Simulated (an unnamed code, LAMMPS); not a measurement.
# A ladder of settings on liquid Cu32Mg68 (at. %) at 1900 K (72 atoms)

One fixed geometry of liquid Cu32Mg68 (at. %) at 1900 K (72 atoms) is solved on a ladder of settings. A setting counts as converged where the r.m.s. difference of forces stays under 1 % of the r.m.s. force.

Method: Kohn-Sham DFT, PBE, PAW (set soft_2), plane waves, in the unnamed code.

### 1. The structure

The cell holds 72 atoms: 23 Cu and 49 Mg. Cell: a = 12.223 Å, b = 12.223 Å, c = 12.223 Å, α = 90.0°, β = 90.0°, γ = 90.0°. 72 atoms (23 Cu, 49 Mg) placed at random at 2.85 g/cm³, melted at 2000 K for 10 ps at fixed volume with the MEAM Al-Si-Mg-Cu-Fe potential (Jelinek et al., Phys. Rev. B 85, 245102 (2012)). Snapshot at the end of a hold of 10 ps at 1900 K and zero pressure.

Limits known from the start: The network of bonds at the start is that of the classical potential that made the cell, and needn't be the one that DFT or experiment would give. The electron count is odd and the run has no spin polarisation.

### 2. The classical run that made the cell

A classical potential makes the cell.

This step: classical MD, MEAM Al-Si-Mg-Cu-Fe potential (Jelinek et al., Phys. Rev. B 85, 245102 (2012)) (LAMMPS 22 Jul 2025 - Update 4).

Input file in.lmp:

```
# melt-quench of Cu23Mg49
units metal
atom_style atomic
boundary p p p
region box block 0 11.5644 0 11.5644 0 11.5644
create_box 2 box
mass 1 63.5460   # Cu
mass 2 24.3050   # Mg
create_atoms 1 random 23 848272 NULL overlap 2.0 maxtry 2000
create_atoms 2 random 49 848279 NULL overlap 2.0 maxtry 2000
pair_style meam
pair_coeff * * library.meam AlS SiS MgS CuS FeS AlSiMgCuFe.meam CuS MgS
neigh_modify delay 0 every 1 check yes
thermo_style custom step time temp pe press density
thermo_modify norm yes
timestep 0.002
thermo 100
min_style cg
minimize 1e-4 1e-4 200 2000
reset_timestep 0
velocity all create 2000 848273 mom yes dist gaussian
fix lim all nve/limit 0.05
fix lan all langevin 2000 2000 0.2 848274 zero yes
thermo 500
run 1000 post no
unfix lim
unfix lan
thermo 833
fix md all nvt temp 2000 2000 0.2
run 5000 post no
unfix md
thermo 833
fix md all npt temp 2000 1900 0.2 iso 0 0 2
run 2500 post no
unfix md
compute msd all msd com yes
thermo 1250
fix md all npt temp 1900 1900 0.2 iso 0 0 2
run 5000 post no
print "== T1900: mean square displacement over the hold $(c_msd[4]:%.2f) A^2"
unfix md
uncompute msd
write_dump all custom T1900.dump id type xs ys zs modify sort id
```

Started as:

```sh
lmp -in in.lmp -log none -nocite
```

Numbers of over 12 decimals in the logs are rounded to 6 here.

What it wrote:

```text
LAMMPS (22 Jul 2025 - Update 4)
Created orthogonal box = (0 0 0) to (11.5644 11.5644 11.5644)
Created 23 atoms
Created 49 atoms
   Step          Time           Temp          PotEng         Press         Density
         0   0              0             -1.0597756      126949.67      2.8478233
        37   0.074          0             -1.9252308     -741.21186      2.8478233
37 steps with 72 atoms
Minimization stats:
  Stopping criterion = energy tolerance
  Energy initial, next-to-last, final =
     -1.05977564351795  -1.92508106524403  -1.92523075009382
  Force two-norm initial, final = 35.476723 1.081715
[... 15 lines left out ...]
5000 steps with 72 atoms
   Step          Time           Temp          PotEng         Press         Density
[... 5 lines left out ...]
2500 steps with 72 atoms
   Step          Time           Temp          PotEng         Press         Density
[... 2 lines left out ...]
     10000   20             2027.4005     -1.6462646      5265.2943      2.2512662
     11250   22.5           1784.8853     -1.6269282     -6497.9322      2.2522575
     12500   25             2027.2341     -1.589306       15986.423      2.2737854
     13500   27             2009.7296     -1.6739469      10024.72       2.4116899
5000 steps with 72 atoms
== T1900: mean square displacement over the hold 137.30 A^2
```

### 3. Plane-wave single point

This run is the reference for what follows, at a cutoff of 420 eV.

Input file input.yaml:

```yaml
crystal:
  lattice:
    - [12.22326, 0.0, 0.0]
    - [0.0, 12.22326, 0.0]
    - [0.0, 0.0, 12.22326]
  atoms:
    - { symbol: Cu, position: [0.20552, 0.54738, 0.07599] }
    - { symbol: Cu, position: [0.38148, 0.07975, 0.58885] }
    - { symbol: Cu, position: [0.04256, 0.97392, 0.43312] }
    - { symbol: Cu, position: [0.04048, 0.2986, 0.00131] }
    - { symbol: Cu, position: [0.01439, 0.32347, 0.16718] }
    - { symbol: Cu, position: [0.5733, 0.14936, 0.18848] }
    - { symbol: Cu, position: [0.99359, 0.77177, 0.68969] }
    - { symbol: Cu, position: [0.8502, 0.77949, 0.81847] }
    - { symbol: Cu, position: [0.49784, 0.96173, 0.23212] }
    - { symbol: Cu, position: [0.50372, 0.51357, 0.8208] }
    - { symbol: Cu, position: [0.43738, 0.48426, 0.05721] }
    - { symbol: Cu, position: [0.32371, 0.02739, 0.24636] }
    - { symbol: Cu, position: [0.24231, 0.91451, 0.57434] }
    - { symbol: Cu, position: [0.21565, 0.90976, 0.12501] }
    - { symbol: Cu, position: [0.92641, 0.96205, 0.27064] }
    - { symbol: Cu, position: [0.42022, 0.87153, 0.70343] }
    - { symbol: Cu, position: [0.45251, 0.09992, 0.78046] }
    - { symbol: Cu, position: [0.60569, 0.33634, 0.44676] }
    - { symbol: Cu, position: [0.44369, 0.29088, 0.81731] }
    - { symbol: Cu, position: [0.83307, 0.70015, 0.07264] }
    - { symbol: Cu, position: [0.55785, 0.52368, 0.4005] }
    - { symbol: Cu, position: [0.43616, 0.52006, 0.61724] }
    - { symbol: Cu, position: [0.05042, 0.82532, 0.21735] }
    - { symbol: Mg, position: [0.24086, 0.86077, 0.37056] }
    - { symbol: Mg, position: [0.61703, 0.21414, 0.9147] }
    - { symbol: Mg, position: [0.62753, 0.33114, 0.12659] }
    - { symbol: Mg, position: [0.67892, 0.73891, 0.61517] }
    - { symbol: Mg, position: [0.87189, 0.18458, 0.97512] }
    - { symbol: Mg, position: [0.81236, 0.37894, 0.51093] }
    - { symbol: Mg, position: [0.32185, 0.43151, 0.91443] }
    - { symbol: Mg, position: [0.51608, 0.26522, 0.62911] }
    - { symbol: Mg, position: [0.81696, 0.98157, 0.46264] }
    - { symbol: Mg, position: [0.04078, 0.16459, 0.79912] }
    - { symbol: Mg, position: [0.31202, 0.99188, 0.83047] }
    - { symbol: Mg, position: [0.08627, 0.08017, 0.21707] }
    - { symbol: Mg, position: [0.82942, 0.49221, 0.07773] }
    - { symbol: Mg, position: [0.38721, 0.65135, 0.95126] }
    - { symbol: Mg, position: [0.36286, 0.95431, 0.0325] }
    - { symbol: Mg, position: [0.55459, 0.93411, 0.50324] }
    - { symbol: Mg, position: [0.32687, 0.16322, 0.1211] }
    - { symbol: Mg, position: [0.88595, 0.17245, 0.21846] }
    - { symbol: Mg, position: [0.71983, 0.15284, 0.58723] }
    - { symbol: Mg, position: [0.5911, 0.97167, 0.0578] }
    - { symbol: Mg, position: [0.01072, 0.46382, 0.3711] }
    - { symbol: Mg, position: [0.01279, 0.37434, 0.73166] }
    - { symbol: Mg, position: [0.16141, 0.13601, 0.57701] }
    - { symbol: Mg, position: [0.53862, 0.79749, 0.81978] }
    - { symbol: Mg, position: [0.60945, 0.76177, 0.09667] }
    - { symbol: Mg, position: [0.22376, 0.23723, 0.84856] }
    - { symbol: Mg, position: [0.68095, 0.58338, 0.20803] }
    - { symbol: Mg, position: [0.84686, 0.59216, 0.68054] }
    - { symbol: Mg, position: [0.70271, 0.40945, 0.79324] }
    - { symbol: Mg, position: [0.21936, 0.25934, 0.35544] }
    - { symbol: Mg, position: [0.4355, 0.70432, 0.46182] }
    - { symbol: Mg, position: [0.02935, 0.7787, 0.48218] }
    - { symbol: Mg, position: [0.06037, 0.48278, 0.96426] }
    - { symbol: Mg, position: [0.03663, 0.60743, 0.22202] }
    - { symbol: Mg, position: [0.69026, 0.60528, 0.90261] }
    - { symbol: Mg, position: [0.09318, 0.62853, 0.65352] }
    - { symbol: Mg, position: [0.6964, 0.04476, 0.2996] }
    - { symbol: Mg, position: [0.31506, 0.71662, 0.65083] }
    - { symbol: Mg, position: [0.62068, 0.00338, 0.81131] }
    - { symbol: Mg, position: [0.86013, 0.89902, 0.66896] }
    - { symbol: Mg, position: [0.44792, 0.14576, 0.41114] }
    - { symbol: Mg, position: [0.15903, 0.85406, 0.75341] }
    - { symbol: Mg, position: [0.27445, 0.37815, 0.64358] }
    - { symbol: Mg, position: [0.35728, 0.58113, 0.25883] }
    - { symbol: Mg, position: [0.86666, 0.74935, 0.30632] }
    - { symbol: Mg, position: [0.05608, 0.7173, 0.02351] }
    - { symbol: Mg, position: [0.43156, 0.3704, 0.28069] }
    - { symbol: Mg, position: [0.12046, 0.98082, 0.97296] }
    - { symbol: Mg, position: [0.39797, 0.80658, 0.23502] }
kpoints:
  mp_grid: { grid: [2, 2, 2] }
hamiltonian:
  xc: pbe
scf:
  occupations: { method: cold, width: 0.15 }
output:
  forces: true
  stress: true
  populations: intrinsic
  dos:
    method: { smearing: { sigma: 0.1 } }
    de: 0.1
    projected: { site_lists: { Cu: [Cu], Mg: [Mg] } }
  eigenvalues: true
  write_density: true
  write_potential: true
  volumetric_format: npy
```

Started as:

```sh
dft run input.yaml --threads 4 --pin off --max-ram 8192MiB --backend cpu --events-out ev --progress --plain --runs-dir out
```

What it wrote:

```text
Engine: dft, aarch64-unknown-linux-gnu
Pseudopotentials: kind: paw
Pseudopotential: Cu, paw, valence charge 19, recommended cutoff 420 eV (normal), Cu.paw
Pseudopotential: Mg, paw, valence charge 10, recommended cutoff 420 eV (normal), Mg.paw
[... 5 lines on functional and potentials left out ...]
Crystal: 72 atoms, lattice volume = 1826.254 Å³
Basis set: ecut = 420 eV, 35729 PW (Γ), exchange–correlation on 180×180×180 points (8 copies of the dense FFT grid, shifted against one another)
Bands: 557, of which v1, the nominal top of the filled ones, is band 464 counted from 1 (463 counted from 0)
Symmetry: 1 space group operations
Space group: P1 (ITA 1), of the structure as read, at distance tolerance 1.2e-4 Å
k-points: 8
[... 5 lines on functional and potentials left out ...]
Initial density: superposition of atomic densities (neutral atoms: chi_scale 0, normalization atom), corrected by the library's trained network
Initial wavefunctions: pseudopotential atomic-orbital guess
Functional: x = pbe(κ = 0.804, μ = 0.219515), c = pbe(β = 0.066725)
SCF iter   1: F=—  HF=-246611.667028 eV  |F-HF|=—  |Δ(HF+E_count)|=         —  Δρ=2.14e-3  dr2=3.57e-1  ethr=1.77e-3  ⟨swp⟩=7.2  Hψ=17154  notcnv=0  defer=8
preconditioner: auto → LDOS  [metal: Δε(μ)=0.019 eV  Ē_g=5.382 eV  σ=0.150 eV  W_gap=0.08  n_scr=460 (ndim 8)  ℏωp=16.3 eV  f_vac=0.052  D(μ)=29.36/eV (n_scr^D=170)  β→1.0]
SCF iter   2: F=—  HF=-246611.683374 eV  |F-HF|=—  |Δ(HF+E_count)|=   1.63e-2  S|Δr|=    0.00e0  Δρ=4.61e-3  dr2=2.58e-1  ethr=3.86e-5  ⟨swp⟩=2.1  Hψ=8205  notcnv=0  defer=9
SCF iter   3: F=—  HF=-246611.638488 eV  |F-HF|=—  |Δ(HF+E_count)|=   4.49e-2  S|Δr|=    0.00e0  Δρ=1.33e-3  dr2=2.68e-2  ethr=2.78e-5  ⟨swp⟩=2.0  Hψ=7574  notcnv=0  defer=9
SCF iter   4: F=—  HF=-246611.634894 eV  |F-HF|=—  |Δ(HF+E_count)|=   3.59e-3  S|Δr|=    0.00e0  Δρ=3.59e-4  dr2=2.82e-3  ethr=2.89e-6  ⟨swp⟩=2.0  Hψ=7452  notcnv=0  defer=9
SCF iter   5: F=—  HF=-246611.635404 eV  |F-HF|=—  |Δ(HF+E_count)|=   5.10e-4  S|Δr|=    0.00e0  Δρ=5.48e-4  dr2=3.64e-3  ethr=3.04e-7  ⟨swp⟩=2.0  Hψ=7578  notcnv=0  defer=9
SCF iter   6: F=—  HF=-246611.634804 eV  |F-HF|=—  |Δ(HF+E_count)|=   6.00e-4  S|Δr|=    0.00e0  Δρ=6.09e-5  dr2=7.94e-5  ethr=3.04e-7  ⟨swp⟩=2.0  Hψ=7563  notcnv=0  defer=9
SCF iter   7: F=—  HF=-246611.636610 eV  |F-HF|=—  |Δ(HF+E_count)|=   1.81e-3  S|Δr|=    0.00e0  Δρ=6.65e-5  dr2=5.94e-5  ethr=8.56e-9  ⟨swp⟩=2.0  Hψ=7799  notcnv=0  defer=9
SCF iter   8: F=—  HF=-246611.636607 eV  |F-HF|=—  |Δ(HF+E_count)|=   3.30e-6  S|Δr|=    0.00e0  Δρ=1.48e-5  dr2=4.52e-6  ethr=6.40e-9  ⟨swp⟩=2.0  Hψ=7575  notcnv=0  defer=9
SCF iter   9: F=—  HF=-246611.636608 eV  |F-HF|=—  |Δ(HF+E_count)|=   1.34e-6  S|Δr|=    0.00e0  Δρ=6.94e-6  dr2=7.56e-7  ethr=4.87e-10  ⟨swp⟩=2.0  Hψ=6988  notcnv=0  defer=9
SCF iter  10: F=—  HF=-246611.636609 eV  |F-HF|=—  |Δ(HF+E_count)|=   1.99e-7  S|Δr|=    0.00e0  Δρ=6.64e-6  dr2=5.43e-7  ethr=8.15e-11  ⟨swp⟩=2.0  Hψ=7538  notcnv=0  defer=9
SCF iter  11: F=-246611.636609 eV  HF=-246611.636609 eV  |F-HF|=2.91e-10  |Δ(HF+E_count)|=   3.93e-8  S|Δr|=    0.00e0  Δρ=1.34e-6  dr2=3.85e-8  ethr=1.08e-11  ⟨swp⟩=12.6  Hψ=32781  notcnv=0
SCF 1 converged in 11 iterations: F = -246611.636609 eV  dr2 = 3.85e-8
  greatest PAW one-centre occupation: 1.000 electrons in one spin orbital (limit 2), on the Cu atom at site 21 (counted from 0), in its partial waves of l = 0
SCF converged after 11 iterations
Stability not checked: this state was not tested for a lower state beside it, because cold or Methfessel-Paxton smearing, or corrected tetrahedra, fill the levels in a way that the test cannot read (fill_not_monotonic; see scf.lower_state_search)
Free energy (F): -246611.636609 eV
Harris-Foulkes:  -246611.636609 eV  (|F-HF|=2.91e-10)
Internal energy: -246611.601996 eV  (E = F + TS)
E sigma→0 (E₀):  -246611.625071 eV
Entropy (-TS):   -0.034613 eV (-0.481 meV/atom)
Fermi energy:    5.152333 eV
Step filling:    the computed levels leave a gap of 0.0021 eV = 0.0 smearing widths at the electron count; against every level under it full and every level over it empty, smearing changes F+E_penalty+E_count by -21.702 meV and its σ→0 estimate by -10.165 meV
--- Per-component energies (eV) ---
  E_band       = -31122.700908
  E_kinetic    = 10538.901082
  E_local      = -250196.629911  (includes V_loc(G=0)·N_el)
  E_nonlocal   = 13730.444985
  E_hartree    = 105553.943672
  E_xc         = -3398.879380
  E_vxc        = -4381.555624  (∫ρ·V_xc dr)
  E_paw        = -52654.983877  (= ΣΔE_a)
  E_vpaw       = -11921.786299  (= ΣTr[D̂ρ^β])
  E_aug_tail   = 0.006335  (compensation charges beyond the density's cutoff)
  E_ewald      = -70184.404902
  E_smearing   = -0.034613  (= −TS)
  E_closure    = -0.000000  (closes the sum)
  Σ components = -246611.636609   (vs F -246611.636609, Δ=0.00e0)
--- Forces (eV/Å), atoms counted from 1 ---
  atom   1  Cu     1.12606564     0.43466438     0.48714001
  atom   2  Cu    -0.20174259    -0.59762147     0.84395696
  atom   3  Cu     0.50974703     0.49477190    -0.01956383
  atom   4  Cu     0.80105344    -1.82981152    -2.85087805
  atom   5  Cu    -0.07460273     0.95013334     2.81357444
  atom   6  Cu    -1.10804211     0.01443115    -0.21970428
  atom   7  Cu    -0.88251502     0.06367499     0.51966783
  atom   8  Cu    -0.50119070    -0.96691397     1.25399751
  atom   9  Cu     1.39617818     1.29512512     0.56693563
  atom  10  Cu    -0.12181805    -0.25503264    -0.11193284
  atom  11  Cu     0.81914601     0.03543602     1.33221780
  atom  12  Cu    -0.81507852    -0.67249164     1.18219337
  atom  13  Cu     0.28109078     0.41308139    -0.06959956
  atom  14  Cu    -1.66184654    -1.08784780     2.14642844
[...]
atom  71  Mg    -0.90193191     0.54118986    -0.59690815
  atom  72  Mg    -0.04579822    -1.20423150    -0.84407056
  max |Σ_I F_I| component: 1.34e-4 eV/Å
--- Stress (GPa, compression-positive) ---
       -0.525697       0.214442      -0.469664
        0.214442       0.449829      -0.730247
       -0.469664      -0.730247      -0.575195
  P = ⅓ Tr σ = -0.2170 GPa (-2.170 kbar)
--- Band table (eV; the first three rows and the last of 8) ---
  k-point 0: bands = ["-108.1007", "-107.8001", "-107.7863", "-107.7686", [... 541 levels ...], "9.4818", "9.5169", "9.5814", "9.5936", "9.6508", "9.6693", "9.7184", "9.8048", "9.8286", "9.8908", "9.9136", "10.0825"]
[...]
--- intrinsic populations: 72 sites ---
  site symbol       q [e]
     0     Cu     19.7001
     1     Cu     19.6373
     2     Cu     19.7192
[...]
71     Mg      9.6183
  spilling = 0.000000 (of n_electrons = 927.000000)
```

Elapsed: 9.2 min, on 4 threads of Arm Neoverse V1, shared host; peak memory 6.8 GiB.

The program notes that it cut back its work space to fit the memory limit.

Read from the output:

- free energy: -246611.6366 eV
- free energy per atom: -3425.1616 eV/atom
- SCF cycles: 11
- pressure: -0.217 GPa
- r.m.s. force component: 0.7838 eV/Å
- longest force: 3.481 eV/Å
- Fermi energy: 5.152 eV
- levels partly filled by over 2 per cent: 40

The r.m.s. force component of 0.78 eV/Å and the pressure of -0.22 GPa set the scale for the differences below.

### 4. Cutoff 300 eV

The basis is cut, and this run measures the price in accuracy. It goes from 420 to 300 eV.

input.yaml, the sections that differ from step 3:

```yaml
output:
  forces: true
  stress: true
  populations: true
  dos:
    method: { smearing: { sigma: 0.08 } }
    de: 0.1
    projected: { site_lists: { Cu: [Cu], Mg: [Mg] } }
  eigenvalues: true
basis:
  ecutwfc: "300 eV"
# crystal, kpoints, hamiltonian, scf: as in step 3
```

What it wrote:

```text
Warning: basis.ecutwfc = 300 eV is below the records' recommended 420 eV, and the density's cutoff is lower with it unless basis.ecutrho_ratio is high enough to keep the records' density cutoff: compare with a run at a higher cutoff
[...]
Crystal: 72 atoms, lattice volume = 1826.254 Å³
Basis set: ecut = 300 eV, 21559 PW (Γ), exchange–correlation on 144×144×144 points (8 copies of the dense FFT grid, shifted against one another)
Bands: 557, of which v1, the nominal top of the filled ones, is band 464 counted from 1 (463 counted from 0)
Symmetry: 1 space group operations
[...]
k-points: 8
[...]
SCF iter   1: F=—  HF=-246604.968579 eV  |F-HF|=—  |Δ(HF+E_count)|=         —  Δρ=2.71e-3  dr2=3.73e-1  ethr=1.77e-3  ⟨swp⟩=7.2  Hψ=17063  notcnv=0  defer=8
[...]
SCF iter  13: F=-246604.674028 eV  HF=-246604.674028 eV  |F-HF|=6.98e-9  |Δ(HF+E_count)|=   1.68e-8  S|Δr|=    0.00e0  Δρ=1.19e-6  dr2=2.62e-8  ethr=1.08e-11  ⟨swp⟩=9.5  Hψ=19505  notcnv=0
SCF 1 converged in 13 iterations: F = -246604.674028 eV  dr2 = 2.62e-8
[...]
SCF converged after 13 iterations
[...]
Free energy (F): -246604.674028 eV
[...]
Internal energy: -246604.639655 eV  (E = F + TS)
E sigma→0 (E₀):  -246604.662570 eV
Entropy (-TS):   -0.034373 eV (-0.477 meV/atom)
Fermi energy:    5.145084 eV
[...]
--- Forces (eV/Å), atoms counted from 1 ---
  atom   1  Cu     1.12955288     0.42276678     0.49324037
  atom   2  Cu    -0.20397730    -0.58467303     0.80862369
  atom   3  Cu     0.52843210     0.50933736     0.01073833
  atom   4  Cu     0.79866796    -1.81703826    -2.80410524
  atom   5  Cu    -0.06557026     0.95214652     2.77258401
  atom   6  Cu    -1.09559140     0.05619970    -0.23363602
  atom   7  Cu    -0.86906848     0.06614831     0.51413848
  atom   8  Cu    -0.50482072    -0.96078788     1.26191072
  atom   9  Cu     1.36461733     1.25105583     0.58722699
  atom  10  Cu    -0.11511817    -0.26169123    -0.08191297
  atom  11  Cu     0.82496307     0.03367665     1.32288647
  atom  12  Cu    -0.78265912    -0.64976953     1.21301244
  atom  13  Cu     0.25581530     0.39150676    -0.07511495
  atom  14  Cu    -1.62897814    -1.09804176     2.10217690
[...]
atom  71  Mg    -0.90802520     0.54720336    -0.60572528
  atom  72  Mg    -0.04052869    -1.21695560    -0.84340960
  max |Σ_I F_I| component: 4.90e-5 eV/Å
--- Stress (GPa, compression-positive) ---
       -0.444050       0.223371      -0.458201
        0.223371       0.529889      -0.734025
       -0.458201      -0.734025      -0.492657
  P = ⅓ Tr σ = -0.1356 GPa (-1.356 kbar)
--- Band table (eV; the first three rows and the last of 8) ---
[...]
--- Löwdin populations: 72 sites ---
  site symbol       q [e]
     0     Cu     19.3437
     1     Cu     19.2689
     2     Cu     19.2968
[...]
71     Mg      9.3411
  spilling = 0.024777 (of n_electrons = 927.000000)
```

Elapsed: 5.6 min, on 4 threads; peak memory 5 GiB; 22 min of CPU time.

The program notes that the cutoff lies under the one recommended for these potentials.

Forces differ from the reference by 13 meV/Å r.m.s., 1.7 % of their size, over a tolerance of 1 %; the energy by +97 meV/atom and the pressure by +0.081 GPa. The setting is coarser than the default on purpose.

[end of part 1 of 2]

[Logs are printed without paths, hosts, clocks, repeated set-up lines and the standing remarks that a program may print on its own settings, such as how far it seeks lower states.]

[Hosts, paths, dates, database ids (printed as entryN), source tags and the programs' standing remarks are cut or masked in the printed files.]
